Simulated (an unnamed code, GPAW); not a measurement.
# How TlS3Br (model structure) absorbs and reflects light, part 3 of 3

Aim: the dielectric function of TlS3Br (model structure), and the optical constants that follow from it. The cell was made here by substitution or stacking, whether or not such a phase is known. It was built so: All I replaced by Br and O replaced by S in the R3m structure of TlIO3. The cell is first relaxed with the unnamed code.

GPAW 26.7.0; DFT, PBE, plane-wave PAW (GPAW data sets), scalar-relativistic, RPA, optical limit.

So far. Step 3 (Ground state): There is a gap, 1.60 eV on this mesh (points off the mesh can give less), so no carriers' term is needed.

## 5. Dielectric function, RPA (continued)

The Im ε has structure finer than the step of the table below, so its rows give means over 0.5 eV, whole bins alone (the curve runs from 0 to 23.0 eV). Peaks (eV: height): E ∥ x 3.38: 8.59, 7.97: 3.74, 8.96: 3.05, 10.24: 3.75; E ∥ z 5.47: 7.08, 6.49: 18.6, 8.77: 3.05.

Sum at mesh points, not converged in k; values under the direct gap are tails of Lorentzian lines. Table of Im ε by photon energy; means over each step:

| photon energy (eV) | E ∥ x | E ∥ z |
| --- | --- | --- |
| 0.5 | 0.0120 | 0.00936 |
| 1.0 | 0.0296 | 0.0230 |
| 1.5 | 0.0848 | 0.0688 |
| 2.0 | 0.699 | 0.554 |
| 2.5 | 2.35 | 1.95 |
| 3.0 | 5.22 | 2.86 |
| 3.5 | 6.82 | 1.95 |
| 4.0 | 2.26 | 2.60 |
| 4.5 | 1.09 | 3.38 |
| 5.0 | 1.01 | 4.31 |
| 5.5 | 0.861 | 4.90 |
| 6.0 | 0.756 | 2.44 |
| 6.5 | 0.947 | 7.00 |
| 7.0 | 1.47 | 0.747 |
| 7.5 | 3.11 | 0.746 |
| 8.0 | 3.51 | 1.52 |
| 8.5 | 2.53 | 2.20 |
| 9.0 | 2.66 | 2.72 |
| 9.5 | 2.10 | 1.03 |
| 10.0 | 2.00 | 0.773 |
| 10.5 | 2.76 | 0.665 |
| 11.0 | 1.49 | 0.693 |
| 11.5 | 1.50 | 0.632 |
| 12.0 | 1.83 | 0.948 |
| 12.5 | 1.86 | 1.39 |
| 13.0 | 1.76 | 1.17 |
| 13.5 | 1.36 | 0.896 |
| 14.0 | 1.45 | 1.05 |
| 14.5 | 1.22 | 1.17 |
| 15.0 | 1.19 | 1.26 |
| 15.5 | 1.26 | 1.17 |
| 16.0 | 0.995 | 0.631 |
| 16.5 | 0.642 | 0.612 |
| 17.0 | 0.533 | 0.761 |
| 17.5 | 0.519 | 0.853 |
| 18.0 | 0.515 | 0.644 |
| 18.5 | 0.478 | 0.722 |
| 19.0 | 0.413 | 0.697 |
| 19.5 | 0.406 | 0.634 |
| 20.0 | 0.379 | 0.598 |
| 20.5 | 0.343 | 0.570 |
| 21.0 | 0.324 | 0.527 |
| 21.5 | 0.334 | 0.505 |
| 22.0 | 0.331 | 0.492 |
| 22.5 | 0.339 | 0.482 |

The reflectivity at normal incidence has structure finer than the step of the table below, so its rows give means over 1 eV, whole bins alone (the curve runs from 0 to 23.0 eV). Peaks (eV: height): E ∥ x 3.7: 41.9, 8.2: 20.8, 9.4: 17.5, 10.6: 23.8, 13.2: 16.8, 14.1: 16.2, 16.3: 22.2; E ∥ z 2.5: 20.5, 5.5: 35.5, 6.8: 74.5, 9.3: 37.0, 15.6: 15.8.

Sum at mesh points, not converged in k. Reflectivity at normal incidence against photon energy; means over each step:

| photon energy (eV) | E ∥ x (%) | E ∥ z (%) |
| --- | --- | --- |
| 1 | 13.4 | 12.5 |
| 2 | 17.9 | 16.1 |
| 3 | 26.8 | 16.9 |
| 4 | 24.3 | 16.8 |
| 5 | 4.73 | 22.2 |
| 6 | 6.00 | 21.4 |
| 7 | 12.3 | 46.9 |
| 8 | 18.0 | 7.13 |
| 9 | 14.9 | 24.3 |
| 10 | 13.4 | 11.3 |
| 11 | 14.4 | 3.27 |
| 12 | 11.4 | 4.32 |
| 13 | 15.1 | 7.07 |
| 14 | 13.3 | 5.20 |
| 15 | 12.8 | 8.78 |
| 16 | 19.4 | 8.48 |
| 17 | 12.9 | 4.40 |
| 18 | 8.06 | 4.99 |
| 19 | 6.28 | 4.94 |
| 20 | 4.67 | 4.52 |
| 21 | 3.23 | 3.97 |
| 22 | 2.59 | 3.47 |

The Im ε, E ∥ x has structure finer than the step of the table below, so its rows give means over 1 eV, whole bins alone (the curve runs from 0 to 23.0 eV). Peaks (eV: height): without local fields 3.4: 10.8, 5.7: 13.6, 7.7: 8.37; with local fields 3.4: 8.59, 8.0: 3.74, 9.0: 3.05, 10.2: 3.75.

Sum at mesh points, not converged in k; values under the direct gap are tails of Lorentzian lines. Table of Im ε, E ∥ x by photon energy; means over each step:

| photon energy (eV) | without local fields | with local fields |
| --- | --- | --- |
| 1 | 0.0412 | 0.0325 |
| 2 | 0.915 | 0.776 |
| 3 | 6.40 | 5.27 |
| 4 | 3.24 | 2.93 |
| 5 | 2.15 | 1.01 |
| 6 | 6.07 | 0.845 |
| 7 | 4.75 | 1.70 |
| 8 | 6.25 | 3.28 |
| 9 | 2.60 | 2.47 |
| 10 | 2.05 | 2.22 |
| 11 | 1.96 | 1.67 |
| 12 | 1.63 | 1.78 |
| 13 | 1.27 | 1.71 |
| 14 | 0.816 | 1.36 |
| 15 | 0.921 | 1.21 |
| 16 | 0.425 | 0.990 |
| 17 | 0.355 | 0.539 |
| 18 | 0.303 | 0.522 |
| 19 | 0.244 | 0.417 |
| 20 | 0.206 | 0.376 |
| 21 | 0.186 | 0.329 |
| 22 | 0.174 | 0.335 |

The loss function −Im 1/ε at q → 0 has structure finer than the step of the table below, so its rows give means over 0.5 eV, whole bins alone (the curve runs from 0 to 23.0 eV). Peaks (eV: height): E ∥ x 4.20: 0.887, 9.62: 0.536, 10.88: 0.691, 17.07: 1.80, 18.62: 1.53; E ∥ z 7.21: 1.88, 9.68: 1.53, 10.88: 0.793, 13.25: 0.768, 15.73: 1.27, 17.72: 0.962, 19.21: 0.944.

Sum at mesh points, not converged in k; values under the direct gap are tails of Lorentzian lines. The loss function −Im 1/ε at q → 0 by energy loss; means over each step:

| energy loss (eV) | E ∥ x | E ∥ z |
| --- | --- | --- |
| 0.5 | 6.1e-4 | 5.2e-4 |
| 1.0 | 0.00138 | 0.00120 |
| 1.5 | 0.00315 | 0.00295 |
| 2.0 | 0.0194 | 0.0199 |
| 2.5 | 0.0425 | 0.0504 |
| 3.0 | 0.0820 | 0.112 |
| 3.5 | 0.137 | 0.107 |
| 4.0 | 0.488 | 0.0905 |
| 4.5 | 0.460 | 0.120 |
| 5.0 | 0.289 | 0.137 |
| 5.5 | 0.192 | 0.204 |
| 6.0 | 0.118 | 0.241 |
| 6.5 | 0.111 | 0.0731 |
| 7.0 | 0.0857 | 0.625 |
| 7.5 | 0.160 | 0.814 |
| 8.0 | 0.208 | 0.341 |
| 8.5 | 0.343 | 0.317 |
| 9.0 | 0.291 | 0.355 |
| 9.5 | 0.442 | 0.943 |
| 10.0 | 0.296 | 1.10 |
| 10.5 | 0.368 | 0.756 |
| 11.0 | 0.607 | 0.668 |
| 11.5 | 0.488 | 0.412 |
| 12.0 | 0.470 | 0.336 |
| 12.5 | 0.480 | 0.470 |
| 13.0 | 0.552 | 0.616 |
| 13.5 | 0.705 | 0.603 |
| 14.0 | 0.653 | 0.539 |
| 14.5 | 0.793 | 0.524 |
| 15.0 | 0.800 | 0.626 |
| 15.5 | 0.772 | 0.830 |
| 16.0 | 1.01 | 1.12 |
| 16.5 | 1.56 | 0.764 |
| 17.0 | 1.68 | 0.638 |
| 17.5 | 1.45 | 0.830 |
| 18.0 | 1.31 | 0.830 |
| 18.5 | 1.44 | 0.788 |
| 19.0 | 1.24 | 0.828 |
| 19.5 | 1.14 | 0.884 |
| 20.0 | 1.07 | 0.879 |
| 20.5 | 0.946 | 0.890 |
| 21.0 | 0.828 | 0.877 |
| 21.5 | 0.751 | 0.843 |
| 22.0 | 0.712 | 0.809 |
| 22.5 | 0.701 | 0.834 |

Optical constants at common wavelengths, from n + ik = √ε:

| wavelength (nm) | n x | k x | R (%) x | 1/α x | n z | k z | R (%) z | 1/α z |
| --- | --- | --- | --- | --- | --- | --- | --- | --- |
| 1064 | 2.17 | 0.009 | 13.7 | 9.8 µm | 2.11 | 0.007 | 12.7 | 12 µm |
| 633 | 2.41 | 0.127 | 17.3 | 395 nm | 2.25 | 0.143 | 15.0 | 353 nm |
| 532 | 2.62 | 0.218 | 20.3 | 194 nm | 2.47 | 0.141 | 18.1 | 299 nm |
| 405 | 2.58 | 0.983 | 25.1 | 33 nm | 2.06 | 0.686 | 16.2 | 47 nm |
| 365 | 2.41 | 1.774 | 34.9 | 16 nm | 1.97 | 0.623 | 14.5 | 47 nm |
| 308 | 0.86 | 1.167 | 28.6 | 21 nm | 2.32 | 0.714 | 19.5 | 34 nm |
| 248 | 1.25 | 0.357 | 3.7 | 55 nm | 2.09 | 1.038 | 21.3 | 19 nm |

Below the direct gap, k and the depth come from the tails of the Lorentzian lines, not from transitions.

## 6. Results

- electronic dielectric constant ε∞, mean over x, y and z (by symmetry where fewer were run) (RPA): 4.30
- centre of weight of the strongest loss peak in the window, first axis: 17.8 eV

**Reading.** At this level (PBE, RPA) TlS3Br has a mean ε∞ = 4.30 and n = 2.12 at 1550 nm (E ∥ x). The cell grew by 13.3 % in volume. On the mesh the gap is 1.60 eV and the least direct gap 1.74 eV, so on this mesh the band edges lie at different points. Local fields change the static value along x from 5.78 to 4.36 (-25 %). The static values by axis are 4.36 (x), 4.17 (z). Excitons and phonon-assisted transitions are missing; PBE gaps are as a rule too small, which pulls the onset down and ε∞ up, while the missing spin-orbit coupling works the other way with such heavy atoms. Spin-orbit coupling is left out although heavy atoms are present. The curves end at 23 eV, about where the summed bands run out. The cell grew by 13 % in the relaxation, which can come from the guessed start or, where layers or molecules are weakly bound, from the missing dispersion term; a larger cell lowers ε. The sum runs over mesh points 0.19 Å⁻¹ apart with no interpolation, so peaks are partly noise of the mesh and static values carry its error. Besides steps told in other documents, this task had 1 run with a known fault of program or setting; those not told in a step above aren't shown.

Measured cost (PBE, TlS3Br, 5 atoms), on 1 thread of Arm Neoverse V2, shared host:

| program | run | k-mesh | cutoff | wall time |
| --- | --- | --- | --- | --- |
| unnamed code | cell relaxation | 4×4×4 | 420 eV | 79 s |

Each time is that of one step. Some steps read the files of earlier runs, which need not all be listed here.

[Hosts, paths, dates, database ids (printed as entryN), source tags and the programs' standing remarks are cut or masked in the printed files.]
